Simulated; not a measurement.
# The vacancy V_S in Li9S3N (Pm-3m) at charge +1, part 2 of 2

One charge state (+1) of a vacancy in Li9S3N (Pm-3m), run in a cell of 104 host atoms with 1 S taken out.

Plane-wave PAW DFT, PBEsol; relaxation and single points of a defect supercell at fixed charge in a uniform background.

So far: Starting point; Geometry, PBEsol.

## Step 3: Levels and charges at this geometry

Level of this step: plane-wave PAW DFT, PBEsol; single point of a charged defect supercell on the structure relaxed with PBEsol.

The relaxed structure is kept and the sampling changed to a 2×2×2 shifted mesh. This run also reports how far each state near the gap is spread, and the spin density at the nuclei.

The sampling is now a 2×2×2 shifted mesh.

Contents of qp1_M1.point/input.yaml:

```yaml
crystal:
  checkpoint: "../qp1_M1.relax.run"
  host: checkpoint
total_charge: 1
basis:
  ecutwfc: 420
  xc_grid: 2
hamiltonian:
  xc: pbesol
kpoints:
  mp_grid: { grid: [2, 2, 2], shift: [0.5, 0.5, 0.5] }
magnetization:
  spin_polarized: true
  initial_magnetization: 1
  spin_locking: { lock_magnetization: hard }
scf:
  occupations: { method: fermi_dirac, width: 0.01 }
  max_iter: 60
output:
  forces: true
  eigenvalues: true
  charged_corrections:
    epsilon: 4.54
    static_epsilon: 11.18
    defect_position: [0.25, 0.5, 0.75]
  eigenstates: { localisation: true }
  populations: true
  efg: {}
checkpoint:
  read: "../qp1_M1.relax.run"
  write: "../qp1_M1.point.run"
  compress: false
  write_wavefunctions: false
  write_every: 100000
```

Started as:

```
> dft run input.yaml --threads 4 --pin off --max-ram 7536MiB --backend cpu --events-out ev --progress --plain --runs-dir out
```

Numbers of over 12 decimals in the logs are rounded to 6 here.

Output:

```text
[...]
crystal.checkpoint: the structure is that of <dir>, a `relax` run, at its step 4: its result, under pbesol at a charge of 1 e; 103 atoms read, 0 with a starting moment; crystal.structure_sha256 for this input is
[...]
Crystal: 103 atoms, lattice volume = 1298.402 Å³
Basis set: ecut = 420 eV, 25413 PW (Γ), exchange–correlation on 150×150×150 points (8 copies of the dense FFT grid, shifted against one another)
Bands: 300, of which v1, the nominal top of the filled ones, is band 197 counted from 1 (196 counted from 0)
Symmetry: 1 space group operations
[...]
k-points: 4 of 8 (time reversal used)
[...]
Starting moments: Σ|m| = 1 μB on 103 of 103 sites; this step starts from the density that it was given
[...]
SCF iter   7: F=-38107.467345 eV  HF=-38107.467345 eV  |F-HF|=2.02e-8  |Δ(HF+E_count)|=   2.04e-8  Δρ=6.49e-7 (↑6.46e-7 ↓6.49e-7)  dr2=2.53e-8  dr2_m=2.86e-10  M=1.000 μB ∫|m|=1.032 μB  ethr=4.66e-12  ⟨swp⟩=3.5  Hψ=5384  notcnv=0
SCF 1 converged in 7 iterations: F = -38107.467345 eV  dr2 = 2.53e-8
[...]
SCF converged after 7 iterations
Stability checked in part: among states of this total moment the steps that led to this state did not find it unstable. No probe was made; neither looks for a lower state of another moment (fixed_total_moment; see scf.lower_state_search)
Magnetization: 1.0000 μB (197.0000 up, 196.0000 down)
Absolute magnetization: 1.0320 μB (∫|ρ↑−ρ↓|, with the PAW one-centre terms)
[...]
Per-site moments (μB) at R_I (Å): [(0.000249751, 0.845138), (0.000250007, 0.845287), (7.428350011507309e-5, 0.851002), [... 100 left out ...]
Free energy (F): -38107.467345 eV
[...]
Internal energy: -38107.467345 eV  (E = F + TS)
E sigma→0 (E₀):  -38107.467345 eV
Fermi energy:    4.838856 (↑ 5.424947, ↓ 4.379995) eV
[...]
--- Forces (eV/Å), atoms counted from 1 ---
  atom   1  Li    -0.00769436    -0.00334806    -0.00021672
  atom   2  Li    -0.00482704    -0.00437482     0.00431506
  [... 13 atoms left out ...]
  atom  16  Li     0.00304783    -0.00072296    -0.00032169
  atom  17  Li     0.00138916    -0.00150843     0.00119139
  [... 1 atom left out ...]
  atom  19  Li    -0.00160751    -0.00456060    -0.00281259
  atom  20  Li    -0.00182198     0.00211355     0.00018468
  atom  21  Li    -0.00663320     0.00057371    -0.00277690
  [... 18 atoms left out ...]
  atom  40  Li    -0.00227388    -0.00157679     0.00526786
  atom  41  Li    -0.00621053     0.00237247    -0.00147100
  [... 2 atoms left out ...]
  atom  44  Li     0.00606194    -0.00056014     0.00266068
  [... 1 atom left out ...]
  atom  46  Li     0.00059430     0.00333767     0.00175752
  [... 1 atom left out ...]
  atom  48  Li    -0.00050671    -0.00007481     0.00805190
  [... 55 atoms left out ...]
  max |Σ_I F_I| component: 5.38e-6 eV/Å
--- PAW observables at the nuclei: V_zz in 10²¹ V/m², potentials from the cell's mean, atoms counted from 1 ---
  [... 30 lines on atoms farther from the defect left out ...]
  atom  16  Li V_zz =    -0.335794   η = 0.4663   by run symmetry: allowed
            electrostatic potential = -165.775429 V   contact ρ = 93.139762 e/Å³   contact ρ_s (e/Å³): all electrons +0.023179, valence +0.021583
  atom  17  Li V_zz =    -0.335547   η = 0.4641   by run symmetry: allowed
[...]
atom  19  Li V_zz =    -0.335046   η = 0.4607   by run symmetry: allowed
[...]
atom  20  Li V_zz =    +0.033794   η = 0.0169   by run symmetry: allowed
[...]
atom  21  Li V_zz =    -0.335309   η = 0.4673   by run symmetry: allowed
[...]
atom  40  Li V_zz =    -0.334643   η = 0.4648   by run symmetry: allowed
[...]
atom  41  Li V_zz =    -0.335223   η = 0.4660   by run symmetry: allowed
[...]
atom  44  Li V_zz =    -0.335532   η = 0.4691   by run symmetry: allowed
[...]
atom  46  Li V_zz =    +0.033165   η = 0.0657   by run symmetry: allowed
[...]
atom  48  Li V_zz =    -0.334326   η = 0.4641   by run symmetry: allowed
[...]
--- Charged-cell corrections in eV (Makov–Payne, q = +1.000 e, ε = 4.540 of the electrons, 11.180 with the ions) ---
[...]
E_corr1          = +0.412447  (monopole, q²α_M/2εL)
  F Makov-Payne    = n/a  (the rows are of the electrons' constant alone; dft place-levels tells what screens the charge)
[...]
--- Band table (eV; the first three rows and the last of 8) ---
[...]
[... further k-points left out ...]
--- Löwdin populations: 103 sites ---
  site symbol       q [e]    m [muB]
     0     Li      2.3600     0.0002
     1     Li      2.3601     0.0002
  [... 13 atoms left out ...]
    15     Li      2.3908     0.0571
    16     Li      2.3908     0.0573
  [... 1 atom left out ...]
    18     Li      2.3914     0.0582
    19     Li      2.3850     0.0358
    20     Li      2.3908     0.0571
  [... 18 atoms left out ...]
    39     Li      2.3910     0.0575
    40     Li      2.3910     0.0573
  [... 2 atoms left out ...]
    43     Li      2.3906     0.0567
  [... 1 atom left out ...]
    45     Li      2.3854     0.0363
  [... 1 atom left out ...]
    47     Li      2.3913     0.0578
  [... 55 atoms left out ...]
  spilling = 0.016244 (of n_electrons = 393.000000)
```

Run time: 3.6 min. Hardware: 4 threads of Intel Xeon 6975P-C (Granite Rapids), shared host; peak memory 6.8 GiB; 14 min of CPU time.

Reading the cycles: dr2 is the Hartree energy of the density residual (eV), the measure of convergence; HF is the Harris–Foulkes estimate of the energy, which meets the free energy F at convergence.

Under PBEsol at a 2×2×2 shifted mesh the largest force component on this structure is 0.01 eV/Å.

From eigenstates.tsv, first k-point; energies on the run's zero. The participation number counts the atoms that a state is spread over, of 103; bands count from 0.

```
spin  band  energy (eV)  occupation  participation  largest share on  share
down   190        3.326        1.00           11.5               N26   0.20
down   191        3.345        1.00           16.1               N77   0.16
down   192        3.369        1.00           18.9               N64   0.11
down   193        3.395        1.00           12.3               N64   0.15
down   194        3.442        1.00           24.7               N13   0.08
down   195        3.455        1.00           20.4               N64   0.10
down   196        5.302        0.00           19.4              Li41   0.08
down   197        6.534        0.00           91.0              Li32   0.01
down   198        6.574        0.00           89.3              Li17   0.02
down   199        6.947        0.00           53.3               Li7   0.04
down   200        7.097        0.00           46.7              Li17   0.06
  up   191        3.343        1.00           15.7               N77   0.16
  up   192        3.365        1.00           18.7               N13   0.11
  up   193        3.393        1.00           12.2               N64   0.15
  up   194        3.436        1.00           24.7               N13   0.08
  up   195        3.451        1.00           20.0               N64   0.10
  up   196        4.376        1.00           20.4              Li19   0.07
  up   197        6.476        0.00           72.6              Li17   0.05
  up   198        6.494        0.00           89.2              Li19   0.02
  up   199        6.696        0.00           25.4              Li46   0.11
  up   200        6.924        0.00           57.4              Li16   0.05
  up   201        7.025        0.00           25.4              Li44   0.09
```

Under PBEsol at the first k-point of a 2×2×2 shifted mesh, the highest filled state is spin up, spread over 20 of 103 atoms, and the lowest empty one, 0.93 eV above it, is spin down, spread over 19 of 103 atoms.

Löwdin populations of the atoms near the centre, and their excess over far atoms of the same element, which can also hold differences between inequivalent host sites (the log counts sites from 0):

```
atom  distance from the centre (Å)  electrons  excess
Li19                          2.58      2.391   0.030
Li48                          2.58      2.391   0.030
Li40                          2.58      2.391   0.029
Li41                          2.59      2.391   0.029
Li17                          2.59      2.391   0.029
Li44                          2.59      2.391   0.029
Li16                          2.59      2.391   0.029
Li21                          2.59      2.391   0.029
```

The atoms' spheres hold 0.19 of the 1 μB, none over 0.02 μB.

Isotropic hyperfine couplings from the contact spin densities (Fermi contact term with core polarisation, no dipolar part), the largest:

```
atom  isotope  distance from the centre (Å)  contact spin density (e/Å³)  A (MHz)
Li46      7Li                          2.90                       0.0325      8.4
Li20      7Li                          2.91                       0.0318      8.2
Li19      7Li                          2.58                       0.0239      6.2
Li48      7Li                          2.58                       0.0237      6.1
Li41      7Li                          2.59                       0.0234      6.0
Li40      7Li                          2.58                       0.0234      6.0
Li17      7Li                          2.59                       0.0232      6.0
Li16      7Li                          2.59                       0.0232      6.0
Li21      7Li                          2.59                       0.0232      6.0
Li44      7Li                          2.59                       0.0230      5.9
```

## Step 4: What came out

```json
{
 "charge": "+1",
 "total moment": "1.00 μB, locked in the input",
 "energy gained in the first finished relaxation of this state as set up": "1.00 eV, from the randomly displaced start",
 "largest displacement from the ideal sites": "0.18 Å",
 "atoms nearest to the centre": "Li 2.58, Li 2.58, Li 2.58, Li 2.59, Li 2.59, Li 2.59, Li 2.59, Li 2.59 Å",
 "correction by place-levels, image charge and alignment (PBEsol)": "0.00 eV",
 "highest filled state at the first k-point": "spin up, spread over 20 of 103 atoms",
 "lowest empty state at the first k-point": "0.93 eV above it, spin down, spread over 19 of 103 atoms",
 "largest contact hyperfine coupling": "8.4 MHz (7Li, Li46)"
}
```

What this shows: At charge +1 the cell relaxes by 1.00 eV from its start (a figure that depends in part on that start) in its first finished relaxation; after the last one (PBEsol) atoms stand up to 0.18 Å from the ideal sites; at the first k-point the highest filled state is spread over 20 of 103 atoms and the lowest empty one lies 0.93 eV above it. place-levels (PBEsol) holds charge +1 at 1 μB, and puts (+2/+1) at 0.57 eV and (+1/0) at 1.26 eV above the valence top, with a gap of 2.37 eV. The energy fell by 1.002 eV from the randomly displaced start; against the sites as typed, Li20 ends farthest off, by 0.18 Å, once the mean shift is taken out. Against a neutral run at the same places, place-levels reads the difference in charge as narrow (1.40 Å where it is widest against the cell, wide from 1.89 Å); the carrier so read can be that of either run. Limits: PBEsol makes the gap too small and tends to spread out bound carriers.

[Logs are printed without paths, hosts, clocks, repeated set-up lines and the standing remarks that a program may print on its own settings, such as how far it seeks lower states.]

[Hosts, paths, dates, database ids (printed as entryN), source tags and the programs' standing remarks are cut or masked in the printed files.]

[A defect's name tells the site on which it was built; relaxed atoms can leave that site.]

[For some hosts the program warned that the k-mesh of the response run may be too coarse for force constants and the static dielectric constant; such warnings are not shown here.]
